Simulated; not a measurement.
## LiF (Fm-3m): Br_F, q = −1

How does the lattice of LiF (Fm-3m) respond to Br_F at charge −1, and which states lie at the filling edge? The model is a cell of 54 host atoms with 1 F taken out and 1 Br put in.

Main program and level: unnamed code; plane-wave PAW DFT, PBEsol; relaxation and single points of a defect supercell at fixed charge in a uniform background.

**1. The structure**

The cell holds 54 atoms: 27 Li, 26 F and 1 Br. Its edges and angles: a = 8.499 Å, b = 8.499 Å, c = 8.499 Å, α = 60.0°, β = 60.0°, γ = 60.0°. It derives from LiF (space group Fm-3m). Nearest the centre at fractional (0.500, 0.500, 0.500): Br28 at 0.00 Å, Li29 at 2.00 Å, Li35 at 2.00 Å, Li51 at 2.00 Å, Li47 at 2.00 Å, Li45 at 2.00 Å, Li33 at 2.00 Å, F12 at 2.83 Å. The cell carries charge −1.

Structure file:

```xyz
54
Lattice="0.0000 6.0099 6.0099 6.0099 0.0000 6.0099 6.0099 6.0099 0.0000" Properties=species:S:1:pos:R:3 pbc="T T T"
Li    0.0000    0.0000    0.0000
F     2.0033    2.0033    2.0033
Li    2.0033    2.0033    0.0000
F     4.0066    4.0066    2.0033
Li    4.0066    4.0066    0.0000
F     6.0099    6.0099    2.0033
Li    2.0033    0.0000    2.0033
F     4.0066    2.0033    4.0066
Li    4.0066    2.0033    2.0033
F     6.0099    4.0066    4.0066
Li    6.0099    4.0066    2.0033
F     8.0132    6.0099    4.0066
Li    4.0066    0.0000    4.0066
F     6.0099    2.0033    6.0099
Li    6.0099    2.0033    4.0066
F     8.0132    4.0066    6.0099
Li    8.0132    4.0066    4.0066
F    10.0165    6.0099    6.0099
Li    0.0000    2.0033    2.0033
F     2.0033    4.0066    4.0066
Li    2.0033    4.0066    2.0033
F     4.0066    6.0099    4.0066
Li    4.0066    6.0099    2.0033
F     6.0099    8.0132    4.0066
Li    2.0033    2.0033    4.0066
F     4.0066    4.0066    6.0099
Li    4.0066    4.0066    4.0066
Br    6.0099    6.0099    6.0099
Li    6.0099    6.0099    4.0066
F     8.0132    8.0132    6.0099
Li    4.0066    2.0033    6.0099
F     6.0099    4.0066    8.0132
Li    6.0099    4.0066    6.0099
F     8.0132    6.0099    8.0132
Li    8.0132    6.0099    6.0099
F    10.0165    8.0132    8.0132
Li    0.0000    4.0066    4.0066
F     2.0033    6.0099    6.0099
Li    2.0033    6.0099    4.0066
F     4.0066    8.0132    6.0099
Li    4.0066    8.0132    4.0066
F     6.0099   10.0165    6.0099
Li    2.0033    4.0066    6.0099
F     4.0066    6.0099    8.0132
Li    4.0066    6.0099    6.0099
F     6.0099    8.0132    8.0132
Li    6.0099    8.0132    6.0099
F     8.0132   10.0165    8.0132
Li    4.0066    4.0066    8.0132
F     6.0099    6.0099   10.0165
Li    6.0099    6.0099    8.0132
F     8.0132    8.0132   10.0165
Li    8.0132    8.0132    8.0132
F    10.0165   10.0165   10.0165
```

Known beforehand: the electronic dielectric constant, 2.09, and the static one, 9.46, from a response run on this crystal (DFPT, PBEsol) at that run's own cell.

The cell's shortest repeat is 8.5 Å.

The total moment is held at 1 μB.

**2. Relaxation, PBEsol**

Random displacements of about 0.05 Å break the site symmetry at the start, so that the relaxation can reach a distorted minimum if there is one. Forces are taken at one point at (¼, ¼, ¼). The cell holds 1 electron more than the neutral one, with a uniform background that keeps it neutral on the whole. The electron count is odd, so at least one spin is unpaired; this run locks the moment at 1 μB.

Contents of qm1_M1.relax/input.yaml:

```yaml
crystal:
  lattice:
    - [0.0, 2.00329385, 2.00329385]
    - [2.00329385, 0.0, 2.00329385]
    - [2.00329385, 2.00329385, 0.0]
  atoms:
    - { symbol: Li, position: [0.0, 0.0, 0.0] }
    - { symbol: F, position: [0.5, 0.5, 0.5] }
  supercell: [3, 3, 3]
  defects: [{ substitution: { at: 27, symbol: Br } }]
total_charge: -1
basis:
  ecutwfc: 420
  xc_grid: 2
hamiltonian:
  xc: pbesol
  pseudopotentials: { kind: paw, paw: { folder: soft_1 }, xc_functional: pbe }
kpoints:
  mp_grid: { grid: [1, 1, 1], shift: [0.25, 0.25, 0.25] }
magnetization:
  spin_polarized: true
  initial_magnetization: 1
  spin_locking: { lock_magnetization: hard }
scf:
  occupations: { method: fixed }
  max_iter: 80
output:
  forces: true
  charged_corrections: { epsilon: 2.09, static_epsilon: 9.46 }
relax:
  f_tol: 0.02
  max_steps: 80
  random_displacement: { amplitude: 0.05, seed: 5046 }
checkpoint:
  write: "../qm1_M1.relax.run"
  compress: false
  write_wavefunctions: true
  write_every: 100000
```

On the command line:

```sh
dft run input.yaml --threads 4 --pin off --max-ram 7536MiB --backend cpu --events-out ev --progress --plain --runs-dir out
```

Numbers of over 12 decimals in the logs are rounded to 6 here.

What it wrote:

```text
[... repeated set-up lines and file paths are left out, and long positions are rounded to six places ...]
Engine: dft, aarch64-unknown-linux-gnu
Pseudopotentials: kind: paw
Pseudopotential: Li, paw, valence charge 3, recommended cutoff 420 eV (normal), soft_1/Li.paw
Pseudopotential: F, paw, valence charge 7, recommended cutoff 420 eV (normal), soft_1/F.paw
Pseudopotential: Br, paw, valence charge 7, recommended cutoff 420 eV (normal), soft_1/Br.paw
Functional definition: PBEsol
  exchange = pbesol_x
  correlation = pbesol_c
Crystal: 54 atoms, lattice volume = 434.138 Å³
Basis set: ecut = 420 eV, 8441 PW (Γ), exchange–correlation on 120×120×120 points (8 copies of the dense FFT grid, shifted against one another)
Bands: 190, of which v1, the nominal top of the filled ones, is band 136 counted from 1 (135 counted from 0)
Symmetry: 1 space group operations
k-points: 1
Non-local potential: Li, projectors of the file, l = 0: 3, l = 1: 2, l = 2: 1
Non-local potential: F, projectors of the file, l = 0: 2, l = 1: 2, l = 2: 1
Non-local potential: Br, projectors of the file, l = 0: 2, l = 1: 2, l = 2: 2
PAW form: soft (Blöchl's): semilocal exchange-correlation on the pseudo side does not see the compensation charge
PAW frozen core: F, regenerated for the run's functional, and the local potential with it (the file was generated under x = pbe(κ = 0.804, μ = 0.219515), c = pbe(β = 0.066725))
PAW frozen core: Br, regenerated for the run's functional, and the local potential with it (the file was generated under x = pbe(κ = 0.804, μ = 0.219515), c = pbe(β = 0.066725))
PAW one-centre angular grid: Li, 110 points (default); XC on 64 Gauss nodes
PAW one-centre angular grid: F, 110 points (default); XC on 64 Gauss nodes
PAW one-centre angular grid: Br, 110 points (default); XC on 64 Gauss nodes
Initial density: superposition of atomic densities (chi_scale 0.1, normalization cell, long waves kept (reshape's long-wave potential 0.19 eV rms))
Starting moments: Σ|m| = 1 μB on 54 of 54 sites
Initial wavefunctions: pseudopotential atomic-orbital guess
Functional: x = pbesol(κ = 0.804, μ = 0.123457), c = pbesol(β = 0.046)
SCF iter   1: F=—  HF=-29098.807479 eV  |F-HF|=—  |Δ(HF+E_count)|=         —  Δρ=3.85e-2 (↑3.75e-2 ↓3.85e-2)  dr2=2.16e1  dr2_m=5.39e-2  M=1.000 μB ∫|m|=1.012 μB  β_m=0.30  ethr=3.10e-3  ⟨swp⟩=5.0  Hψ=1306  notcnv=0  defer=102
preconditioner: auto → Resta (q_TF=auto, 2.522 Å⁻¹)  ε∞=3.4  [insulator: Δε(μ)=0.079 eV  Ē_g=14.722 eV  n_scr=112 (ndim 8)  ℏωp=22.8 eV  f_vac=0.000  ε∞_Penn≈3.4]
spin=Collinear: Resta preconditioning applied to the charge; magnetization (m = ρ↑ − ρ↓) channel mixes plain (no charge-response kernel on spin).
SCF iter   2: F=—  HF=-29096.251159 eV  |F-HF|=—  |Δ(HF+E_count)|=    2.56e0  Δρ=2.29e-2 (↑2.06e-2 ↓2.29e-2)  dr2=6.35e0  dr2_m=1.33e-2  M=1.000 μB ∫|m|=1.006 μB  β_m=0.45  ethr=3.10e-3  ⟨swp⟩=2.0  Hψ=496  notcnv=0  defer=101
SCF iter   3: F=—  HF=-29096.612136 eV  |F-HF|=—  |Δ(HF+E_count)|=   3.61e-1  Δρ=9.79e-3 (↑8.77e-3 ↓9.79e-3)  dr2=1.23e0  dr2_m=2.89e-3  M=1.000 μB ∫|m|=1.016 μB  β_m=0.62  ethr=2.34e-3  ⟨swp⟩=2.0  Hψ=419  notcnv=0  defer=100
SCF iter   4: F=—  HF=-29096.579422 eV  |F-HF|=—  |Δ(HF+E_count)|=   3.27e-2  Δρ=2.06e-3 (↑2.06e-3 ↓1.87e-3)  dr2=3.64e-2  dr2_m=2.18e-4  M=1.000 μB ∫|m|=1.029 μB  β_m=0.66  ethr=4.52e-4  ⟨swp⟩=3.5  Hψ=571  notcnv=0  defer=102
SCF iter   5: F=—  HF=-29096.587587 eV  |F-HF|=—  |Δ(HF+E_count)|=   8.16e-3  Δρ=9.09e-4 (↑9.09e-4 ↓8.59e-4)  dr2=9.60e-3  dr2_m=5.67e-5  M=1.000 μB ∫|m|=1.029 μB  β_m=0.69  ethr=1.34e-5  ⟨swp⟩=2.5  Hψ=508  notcnv=0  defer=105
SCF iter   6: F=—  HF=-29096.589819 eV  |F-HF|=—  |Δ(HF+E_count)|=   2.23e-3  Δρ=2.61e-4 (↑2.61e-4 ↓2.38e-4)  dr2=1.16e-3  dr2_m=1.26e-5  M=1.000 μB ∫|m|=1.029 μB  β_m=0.69  ethr=3.54e-6  ⟨swp⟩=2.0  Hψ=548  notcnv=0  defer=105
SCF iter   7: F=—  HF=-29096.589919 eV  |F-HF|=—  |Δ(HF+E_count)|=   9.98e-5  Δρ=8.16e-5 (↑8.16e-5 ↓5.55e-5)  dr2=1.26e-4  dr2_m=2.09e-6  M=1.000 μB ∫|m|=1.029 μB  β_m=0.84  ethr=4.27e-7  ⟨swp⟩=2.0  Hψ=455  notcnv=0  defer=105
SCF iter   8: F=—  HF=-29096.589920 eV  |F-HF|=—  |Δ(HF+E_count)|=   2.95e-7  Δρ=2.48e-5 (↑2.48e-5 ↓1.52e-5)  dr2=1.22e-5  dr2_m=2.98e-7  M=1.000 μB ∫|m|=1.029 μB  β_m=0.90  ethr=4.65e-8  ⟨swp⟩=2.0  Hψ=451  notcnv=0  defer=105
SCF iter   9: F=—  HF=-29096.589917 eV  |F-HF|=—  |Δ(HF+E_count)|=   2.06e-6  Δρ=1.39e-5 (↑1.39e-5 ↓1.15e-5)  dr2=2.63e-6  dr2_m=5.03e-8  M=1.000 μB ∫|m|=1.029 μB  β_m=0.81  ethr=3.69e-9  ⟨swp⟩=3.0  Hψ=824  notcnv=0
SCF iter  10: F=-29096.589917 eV  HF=-29096.589917 eV  |F-HF|=3.68e-9  |Δ(HF+E_count)|=   6.95e-7  Δρ=3.86e-6 (↑3.69e-6 ↓3.86e-6)  dr2=1.56e-7  dr2_m=2.23e-9  M=1.000 μB ∫|m|=1.029 μB  ethr=9.69e-10  ⟨swp⟩=3.0  Hψ=744  notcnv=0
SCF 1 converged in 10 iterations: F = -29096.589917 eV  dr2 = 1.56e-7
  greatest PAW one-centre occupation: 1.000 electrons in one spin orbital (limit 2), on the Li atom at site 46 (counted from 0), in its partial waves of l = 0
relax step   1: F+E_penalty+E_count = -29096.58991680 eV  Δ(F+E_penalty+E_count) = +0.000e0 eV  max|allowed force component| = 4.373e0 eV/Å  Δτ_max = 0.0000 Å  (10 SCF iters, dr2 threshold 1.00e-5 eV, accepted)
[... the SCF cycles and remarks between the steps are left out from here to the last step ...]
relax step   2: F+E_penalty+E_count = -29098.34564161 eV  Δ(F+E_penalty+E_count) = -1.756e0 eV  max|allowed force component| = 2.338e0 eV/Å  Δτ_max = 0.1170 Å  (5 SCF iters, dr2 threshold 1.00e-4 eV, accepted)
relax step   3: F+E_penalty+E_count = -29099.35136270 eV  Δ(F+E_penalty+E_count) = -1.006e0 eV  max|allowed force component| = 1.658e-1 eV/Å  Δτ_max = 0.1781 Å  (5 SCF iters, dr2 threshold 1.00e-4 eV, accepted)
relax step   4: F+E_penalty+E_count = -29099.36490065 eV  Δ(F+E_penalty+E_count) = -1.354e-2 eV  max|allowed force component| = 2.115e-2 eV/Å  Δτ_max = 0.0264 Å  (6 SCF iters, dr2 threshold 1.72e-6 eV, accepted)
SCF iter   1: F=—  HF=-29099.364439 eV  |F-HF|=—  |Δ(HF+E_count)|=         —  Δρ=2.16e-4 (↑1.92e-4 ↓2.16e-4)  dr2=3.18e-4  dr2_m=1.08e-6  M=1.000 μB ∫|m|=1.028 μB  β_m=0.30  ethr=1.14e-6  ⟨swp⟩=4.0  Hψ=693  notcnv=0  defer=105
SCF iter   2: F=—  HF=-29099.364505 eV  |F-HF|=—  |Δ(HF+E_count)|=   6.58e-5  Δρ=1.56e-4 (↑1.39e-4 ↓1.56e-4)  dr2=1.75e-4  dr2_m=5.78e-7  M=1.000 μB ∫|m|=1.028 μB  β_m=0.65  ethr=1.17e-7  ⟨swp⟩=1.0  Hψ=396  notcnv=0  defer=94
SCF iter   3: F=—  HF=-29099.364606 eV  |F-HF|=—  |Δ(HF+E_count)|=   1.01e-4  Δρ=1.28e-5 (↑1.22e-5 ↓1.28e-5)  dr2=1.67e-6  dr2_m=4.54e-9  M=1.000 μB ∫|m|=1.028 μB  β_m=0.65  ethr=6.46e-8  ⟨swp⟩=2.0  Hψ=557  notcnv=0  defer=94
SCF iter   4: F=—  HF=-29099.365166 eV  |F-HF|=—  |Δ(HF+E_count)|=   5.60e-4  Δρ=6.05e-6 (↑6.03e-6 ↓6.05e-6)  dr2=3.06e-7  dr2_m=1.35e-9  M=1.000 μB ∫|m|=1.028 μB  β_m=0.74  ethr=6.15e-10  ⟨swp⟩=2.0  Hψ=500  notcnv=0  defer=94
SCF iter   5: F=-29099.365167 eV  HF=-29099.365167 eV  |F-HF|=2.47e-8  |Δ(HF+E_count)|=   2.67e-7  Δρ=1.58e-6 (↑1.50e-6 ↓1.58e-6)  dr2=2.46e-8  dr2_m=7.98e-11  M=1.000 μB ∫|m|=1.028 μB  ethr=3.69e-11  ⟨swp⟩=3.0  Hψ=930  notcnv=0
SCF 5 converged in 5 iterations: F = -29099.365167 eV  dr2 = 2.46e-8
relax step   5: F+E_penalty+E_count = -29099.36516675 eV  Δ(F+E_penalty+E_count) = -2.661e-4 eV  max|allowed force component| = 1.961e-3 eV/Å  Δτ_max = 0.0060 Å  (5 SCF iters, accepted)
NSCF: frozen V_eff on 1 k-points
the band table was solved once a step of the walk had ended and its energy, with any forces and stress, was formed, with the checks that follow a solve (1870 applications of the Hamiltonian). They found nothing against the state; [...]
SCF converged after 5 iterations
Magnetization: 1.0000 μB (136.0000 up, 135.0000 down)
Absolute magnetization: 1.0313 μB (∫|ρ↑−ρ↓|, with the PAW one-centre terms)
Spin contamination: 0.0004 ħ² per cell (⟨S²⟩ above its minimum at these occupations)
Per-site moments (μB) at R_I (Å): [(0.00608515, 0.807614), (0.00368996, 0.825572), (0.00611558, 0.799100), [... 51 left out ...]
Free energy (F): -29099.365167 eV
Harris-Foulkes:  -29099.365167 eV  (|F-HF|=2.47e-8)
Internal energy: -29099.365167 eV  (E = F + TS)
E sigma→0 (E₀):  -29099.365167 eV
Fermi energy:    10.685041 (↑ 10.685041, ↓ 3.052421) eV
--- Per-component energies (eV) ---
  E_band       = -3009.520918
  E_kinetic    = 5795.441805
  E_local      = -17075.975976  (includes V_loc(G=0)·N_el)
  E_nonlocal   = 1808.980184
  E_hartree    = 5918.521069
  E_xc         = -2453.439365
  E_vxc        = -3027.350288  (∫ρ·V_xc dr)
  E_paw        = -8037.356560  (= ΣΔE_a)
  E_vpaw       = -2347.682185  (= ΣTr[D̂ρ^β])
  E_aug_tail   = 0.025653  (compensation charges beyond the density's cutoff)
  E_ewald      = -15056.757757
  E_core_change = 1.195780  (= ΣΔE_core)
  E_smearing   = -0.000000  (= −TS)
  E_closure    = 0.000000  (closes the sum)
  E_deformation_potential = -16.211720  (in the stress; not in F)
  Σ components = -29099.365167   (vs F -29099.365167, Δ=0.00e0)
--- Forces (eV/Å), atoms counted from 1 ---
  atom   1  Li     0.00002516    -0.00011041    -0.00025783
  atom   2  F      0.00093747     0.00064981    -0.00039714
  [... 7 atoms left out ...]
  atom  10  F      0.00075557     0.00065535     0.00012440
  [... 13 atoms left out ...]
  atom  24  F      0.00054894    -0.00177304     0.00136312
  [... 3 atoms left out ...]
  atom  28  Br    -0.00009093     0.00028802    -0.00039447
  atom  29  Li     0.00014043     0.00061381    -0.00069313
  [... 2 atoms left out ...]
  atom  32  F     -0.00073149     0.00129529    -0.00128397
  atom  33  Li    -0.00053869    -0.00052757     0.00089009
  [... 1 atom left out ...]
  atom  35  Li     0.00024993    -0.00016510    -0.00083077
  [... 9 atoms left out ...]
  atom  45  Li    -0.00020636     0.00069827     0.00087334
  [... 1 atom left out ...]
  atom  47  Li     0.00029755     0.00045224    -0.00057048
  [... 3 atoms left out ...]
  atom  51  Li    -0.00009814    -0.00047819     0.00038879
  [... 3 atoms left out ...]
  max |Σ_I F_I| component: 1.30e-4 eV/Å
--- Charged-cell corrections in eV (Makov–Payne, q = -1.000 e, ε = 9.460) ---
  F (periodic)     = -29099.365167  (uncorrected; the corrections below are reported, never added to it)
  E_corr1          = +0.290309  (monopole, q²α_M/2εL)
  F Makov-Payne    = -29099.074857  (F + E_corr1; no measured alignment; for a localised charge, not one spread in a band: unchecked)
  no potential alignment in this run, which stands beside a crystal: run the host's input off dft write-host-input, and read the two finished runs by dft place-levels (neither reads a slab, a wire or a sheet, whose cell leaves a vacuum)
--- Band table (eV) ---
  k-point 0 ↑: bands = ["-38.8735", "-38.8628", "-38.8610", "-38.8608", [... 182 left out ...] "18.6476", "18.6478", "18.7110", "19.1268"]
  k-point 0 ↓: bands = ["-38.8585", "-38.8479", "-38.8462", "-38.8460", [... 182 left out ...] "18.7639", "18.7641", "18.8285", "19.2409"]
--- Relaxed structure (5 steps of the walk, 5 accepted, 0 SCFs on fresh bases) ---
  F+E_penalty+E_count = -29099.36516675 eV   max|allowed force component| = 1.961e-3 eV/Å
  atoms:
    - { symbol: Li, position: [0.000188, 5.3206505919944385e-5, -0.000243] }
    - { symbol: F, position: [0.166748, 0.166608, 0.166268] }
    [... 7 atoms left out ...]
    - { symbol: F, position: [0.158326, 0.499956, 0.499628] }
    [... 13 atoms left out ...]
    - { symbol: F, position: [0.500210, 0.158062, 0.841704] }
    [... 3 atoms left out ...]
    - { symbol: Br, position: [0.500188, 0.500048, 0.499758] }
    - { symbol: Li, position: [0.312510, 0.312464, 0.687207] }
    [... 2 atoms left out ...]
    - { symbol: F, position: [0.500163, 0.842025, 0.157828] }
    - { symbol: Li, position: [0.312415, 0.687519, 0.312266] }
    [... 1 atom left out ...]
    - { symbol: Li, position: [0.312810, 0.687724, 0.687356] }
    [... 9 atoms left out ...]
    - { symbol: Li, position: [0.687491, 0.312401, 0.312132] }
    [... 1 atom left out ...]
    - { symbol: Li, position: [0.687901, 0.312545, 0.687313] }
    [... 3 atoms left out ...]
    - { symbol: Li, position: [0.687848, 0.687648, 0.312283] }
    [... 3 atoms left out ...]
```

The job ended after 37 s (4 threads of Arm Neoverse V1, shared host; peak memory 1.2 GiB).

The steps of the relaxation:

| step | energy less that of the first step (eV) | largest force component (eV/Å) |
| --- | --- | --- |
| 1 | 0.0000 | 4.3728 |
| 2 | -1.7557 | 2.3382 |
| 3 | -2.7614 | 0.1658 |
| 4 | -2.7750 | 0.0212 |
| 5 | -2.7752 | 0.0020 |

The atoms that moved most (Å, from the sites as typed, ahead of the random displacement):

| atom | dx | dy | dz | length |
| --- | --- | --- | --- | --- |
| Li47 | 0.000 | 0.252 | 0.001 | 0.252 |
| Li35 | 0.252 | 0.001 | 0.002 | 0.252 |
| Li45 | -0.252 | -0.002 | -0.002 | 0.252 |
| Li51 | 0.001 | 0.001 | 0.252 | 0.252 |
| Li33 | 0.000 | -0.252 | -0.002 | 0.252 |
| Li29 | -0.001 | -0.001 | -0.252 | 0.252 |
| F10 | -0.001 | -0.052 | -0.052 | 0.073 |
| F22 | -0.052 | -0.001 | -0.052 | 0.073 |

The largest force component ends at 0.0020 eV/Å, within the tolerance of 0.02 eV/Å. The energy fell by 2.78 eV, counted from the randomly displaced start.

Neighbours of Br28 at the end:

| atom | distance (Å) |
| --- | --- |
| Li51 | 2.255 |
| Li29 | 2.255 |
| Li33 | 2.255 |
| Li47 | 2.255 |
| Li45 | 2.255 |
| Li35 | 2.255 |
| F46 | 2.906 |
| F44 | 2.906 |
| F32 | 2.906 |
| F34 | 2.906 |
| F16 | 2.906 |
| F30 | 2.906 |
| F40 | 2.906 |
| F26 | 2.906 |
| F24 | 2.906 |
| F12 | 2.906 |

(Continued in part 2 of 2.)

[Logs are printed without paths, hosts, clocks, repeated set-up lines and the standing remarks that a program may print on its own settings, such as how far it seeks lower states.]

[Hosts, paths, dates, database ids (printed as entryN), source tags and the programs' standing remarks are cut or masked in the printed files.]

[A defect's name tells the site on which it was built; relaxed atoms can leave that site.]

[For some hosts the program warned that the k-mesh of the response run may be too coarse for force constants and the static dielectric constant; such warnings are not shown here.]
